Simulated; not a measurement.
**How many bands does the GW gap of Cs2SnBr6 (Fm-3m) need?**

Wanted: a G0W0 gap for Cs2SnBr6 (Fm-3m) that is converged in bands and cutoff, or an estimate of the limit.

Method: G0W0 on LDA, plane waves, PAW.

Most raw output is cut from this account.

### Step 1. The structure

It takes space group Fm-3m (No. 225, cubic). The conventional cell has a = 10.827 Å, b = 10.827 Å, c = 10.827 Å, α = 90.00°, β = 90.00°, γ = 90.00°. Nearest to Cs lie 12 Br at 3.83 Å. Nearest to Sn lie 6 Br at 2.61 Å. Nearest to Br lie 1 Sn at 2.61 Å and 4 Cs at 3.83 Å. Farther neighbours and most contacts between anions are not listed.

Geometry: measured lattice cell, ions relaxed with LDA; the structure entry is the Materials Project's. The runs that relaxed it are not among those shown. Spin-orbit coupling is left out unless a step names it. The default PAW set here is soft_2. Its files were made with PBE.

### Step 2. 155 empty bands, screening to 36 eV

G0W0 replaces the xc potential by the self-energy, built once from these orbitals. Only a window of levels is corrected, while the sums run over the empty bands that the input names.

input.yaml

```yaml
crystal:
  lattice:
    - [0.0, 5.41325, 5.41325]
    - [5.41325, 0.0, 5.41325]
    - [5.41325, 5.41325, 0.0]
  atoms:
    - { symbol: Cs, position: [0.75, 0.75, 0.75] }
    - { symbol: Cs, position: [0.25, 0.25, 0.25] }
    - { symbol: Sn, position: [0.0, 0.0, 0.0] }
    - { symbol: Br, position: [0.2414846498, 0.2414846498, 0.7585153502] }
    - { symbol: Br, position: [0.7585153502, 0.7585153502, 0.2414846498] }
    - { symbol: Br, position: [0.7585153502, 0.2414846498, 0.2414846498] }
    - { symbol: Br, position: [0.2414846498, 0.7585153502, 0.2414846498] }
    - { symbol: Br, position: [0.2414846498, 0.7585153502, 0.7585153502] }
    - { symbol: Br, position: [0.7585153502, 0.2414846498, 0.7585153502] }
kpoints:
  mp_grid: { grid: [2, 2, 2] }
hamiltonian:
  xc: lda
scf:
  occupations: { method: fixed }
gw:
  n_empty_bands: 155
  ecut_chi: 36
  qp_bands: [v3, c3]
  qp_kpoints: band_edges
  screening: { model: contour_deformation }
```

Run with:

```bash
dft run input.yaml --threads 24 --pin off --max-ram 82944MiB --backend cuda --events-out ev --progress --plain --runs-dir out --devices 1 --max-vram 78GiB
```

Wall time 2.3 s (1 × NVIDIA GB200 (shared by 2 runs) with 24 threads of Arm Neoverse V2, shared host); peak memory 1.3 GiB.

Numbers from this step:

| Property | Result |
| --- | --- |
| bands summed | 192 |
| RPA ε∞ on this mesh (eigenvalues) | 4.139, 4.139, 4.139 |
| plane waves in the screening matrix | 169 |
| q-points in the mesh | 8 |
| G0W0 gap on the mesh | 3.097 eV |
| k of the valence top | 0, 0, 0 |
| k of the conduction bottom | 0, 0, 0 |
| starting gap on the mesh | 1.197 eV |
| Z at the valence top | 0.7584 |
| Z at the conduction bottom | 0.7908 |
| least direct G0W0 gap on the computed points | 3.097 eV |

The gap on the mesh goes from 1.20 eV to 3.10 eV, a correction of +1.90 eV. Between the two edge states, bare exchange in place of the xc potential would open the gap by 7.43 eV, and correlation takes back 5.53 eV.

### Step 3. 440 empty bands, screening to 72 eV

Another rung: the empty bands reach about as high as the screening cutoff, so the two stay in balance.

Changes to input.yaml since step 2:

```diff
@@ -22,4 +22,4 @@
 gw:
-  n_empty_bands: 155
-  ecut_chi: 36
+  n_empty_bands: 440
+  ecut_chi: 72
   qp_bands: [v3, c3]
```

Wall time 2.3 s (1 × NVIDIA GB200 (shared by 2 runs) with 24 threads); peak memory 1.5 GiB; 6.4 s of CPU time.

This step gave:

- bands summed: 477
- RPA ε∞ on this mesh (eigenvalues): 4.117, 4.117, 4.117
- plane waves in the screening matrix: 459
- q-points in the mesh: 8
- G0W0 gap on the mesh: 3.001 eV
- k of the valence top: 0, 0, 0
- k of the conduction bottom: 0, 0, 0
- starting gap on the mesh: 1.197 eV
- Z at the valence top: 0.7526
- Z at the conduction bottom: 0.7834
- least direct G0W0 gap on the computed points: 3.001 eV

Against the run with 2×2×2 mesh, 155 empty bands, screening to 36 eV, the gap moves by −0.10 eV.

### Step 4. 946 empty bands, screening to 120 eV

Changes to input.yaml since step 3:

```diff
@@ -22,4 +22,4 @@
 gw:
-  n_empty_bands: 440
-  ecut_chi: 72
+  n_empty_bands: 946
+  ecut_chi: 120.0
   qp_bands: [v3, c3]
```

The job ended after 3.9 s (1 × NVIDIA GB200 (shared by 2 runs) with 24 threads; peak memory 2 GiB).

This step gave:

```yaml
bands_summed: 983
rpa_eps_infinity_on_this_mesh_eigenvalues: 4.100, 4.100, 4.100
plane_waves_in_the_screening_matrix: 941
g0w0_gap_on_the_mesh: 3.052 eV
k_of_the_valence_top: 0, 0, 0
k_of_the_conduction_bottom: 0, 0, 0
starting_gap_on_the_mesh: 1.197 eV
least_direct_g0w0_gap_on_the_computed_points: 3.052 eV
```

Against the run with 2×2×2 mesh, 440 empty bands, screening to 72 eV, the gap moves by +0.05 eV.

### Step 5. Changing the frequency model: 2×2×2 mesh, 440 empty bands, screening to 72 eV, plasmon pole

A plasmon pole stands in for the full frequency dependence of the screening; this run shows what that costs in accuracy. Bands and cutoff differ from the step before, so it is read against an earlier run that matches them.

Changes to input.yaml since step 4:

```diff
@@ -22,6 +22,6 @@
 gw:
-  n_empty_bands: 946
-  ecut_chi: 120.0
+  n_empty_bands: 440
+  ecut_chi: 72
   qp_bands: [v3, c3]
   qp_kpoints: band_edges
-  screening: { model: contour_deformation }
+  screening: { model: godby_needs }
```

Wall time 2.6 s (1 × NVIDIA GB200 (shared by 2 runs) with 24 threads); peak memory 1.5 GiB; 10 s of CPU time.

This step gave:

```
bands summed                                 : 477
plasmon-pole fit frequency                   : 17.93 eV
RPA ε∞ on this mesh (eigenvalues)            : 4.117, 4.117, 4.117
plane waves in the screening matrix          : 459
G0W0 gap on the mesh                         : 3.169 eV
k of the valence top                         : 0, 0, 0
k of the conduction bottom                   : 0, 0, 0
starting gap on the mesh                     : 1.197 eV
least direct G0W0 gap on the computed points : 3.169 eV
```

Against the run with 2×2×2 mesh, 440 empty bands, screening to 72 eV, the gap moves by +0.17 eV.

### Step 6. Changing the files: 2×2×2 mesh, 440 empty bands, screening to 72 eV, hard PAW files

Other atomic data (hard PAW) test the pseudisation: the cutoff goes from 420 to 680 eV and the valence electrons from 74 to 142, which opens shells that were frozen.

Changes to input.yaml since step 5:

```diff
@@ -19,2 +19,3 @@
   xc: lda
+  pseudopotentials: { kind: paw, source: dft }
 scf:
@@ -26,2 +27,2 @@
   qp_kpoints: band_edges
-  screening: { model: godby_needs }
+  screening: { model: contour_deformation }
```

Wall time 3.8 s (1 × NVIDIA GB200 (shared by 2 runs) with 24 threads); peak memory 1.7 GiB.

This step gave:

```
bands summed                                 : 511
RPA ε∞ on this mesh (eigenvalues)            : 4.117, 4.117, 4.117
plane waves in the screening matrix          : 459
G0W0 gap on the mesh                         : 3.011 eV
k of the valence top                         : 0, 0, 0
k of the conduction bottom                   : 0, 0, 0
starting gap on the mesh                     : 1.195 eV
least direct G0W0 gap on the computed points : 3.011 eV
```

Against the run with 2×2×2 mesh, 440 empty bands, screening to 72 eV, the gap moves by +0.010 eV.

### Step 7. Side by side

Times are wall times on 1 × NVIDIA GB200 (shared by 2 runs) with 24 threads of Arm Neoverse V2, shared host, good to a factor of about two.

```csv
mesh,files,frequency,bands summed,cutoff (eV),start (eV),G0W0 (eV),time,host memory (GiB)
2×2×2,default PAW,contour deformation,192,36,1.197,3.097,2.3 s,1.3
2×2×2,default PAW,contour deformation,477,72,1.197,3.001,2.3 s,1.5
2×2×2,default PAW,contour deformation,983,120,1.197,3.052,3.9 s,2.0
2×2×2,default PAW,plasmon pole,477,72,1.197,3.169,2.6 s,1.5
2×2×2,hard PAW,contour deformation,511,72,1.195,3.011,3.8 s,1.7
```

The parts of the quasiparticle energy at the two band edges (eV; QP = start + Σx + Σc − Vxc):

```csv
run,edge,start,Σx,Σc,Vxc,Z,QP
192 bands,valence top,2.65,-20.08,3.10,-16.50,0.76,2.17
192 bands,conduction bottom,3.85,-11.06,-2.43,-14.90,0.79,5.26
477 bands,valence top,2.65,-20.08,2.78,-16.50,0.75,1.85
477 bands,conduction bottom,3.85,-11.06,-2.84,-14.90,0.78,4.85
983 bands,valence top,2.65,-20.08,2.54,-16.50,0.75,1.61
983 bands,conduction bottom,3.85,-11.06,-3.03,-14.90,0.78,4.66
```

### Step 8. Results

```
192 bands, 36 eV  : 3.097 eV
477 bands, 72 eV  : 3.001 eV
983 bands, 120 eV : 3.052 eV
mesh and start    : 2×2×2, LDA
```

**Reading.** From 192 to 983 bands the gap moves by −0.05 eV. Σc changes by −0.56 eV at the valence top and −0.61 eV at the conduction bottom, so the levels themselves move more than the gap between them. The gap turns back along the series, so no limit is drawn from it. The plasmon-pole model gives +0.17 eV against contour deformation, 9 % of the correction, and saved no time in this program. Hard PAW files move the gap by +0.01 eV at equal bands and cutoff, −0.002 eV of it in the start. The 2×2×2 mesh is coarse for this cell (its supercell is 15 Å along the shortest edge). The RPA ε∞ on it, from the LDA start, is 4.10; such meshes misread the long-range screening, most where the gap is narrow. The many-body steps are scalar-relativistic: spin-orbit coupling is not in them.

[Paths, hosts, dates, memory and timing lines, banners, echoed tables and standing remarks are left out of the program output.]

[Logs are printed without paths, hosts, clocks, repeated set-up lines and the standing remarks that a program may print on its own settings, such as how far it seeks lower states.]

[Runs of the session that timed out or met a known fault of the program may be left out.]

[Cells called generated may have been cut or substituted from an entry of the Crystallography Open Database or the Materials Project.]

[Hosts, paths, dates, database ids (printed as entryN), source tags and the programs' standing remarks are cut or masked in the printed files.]
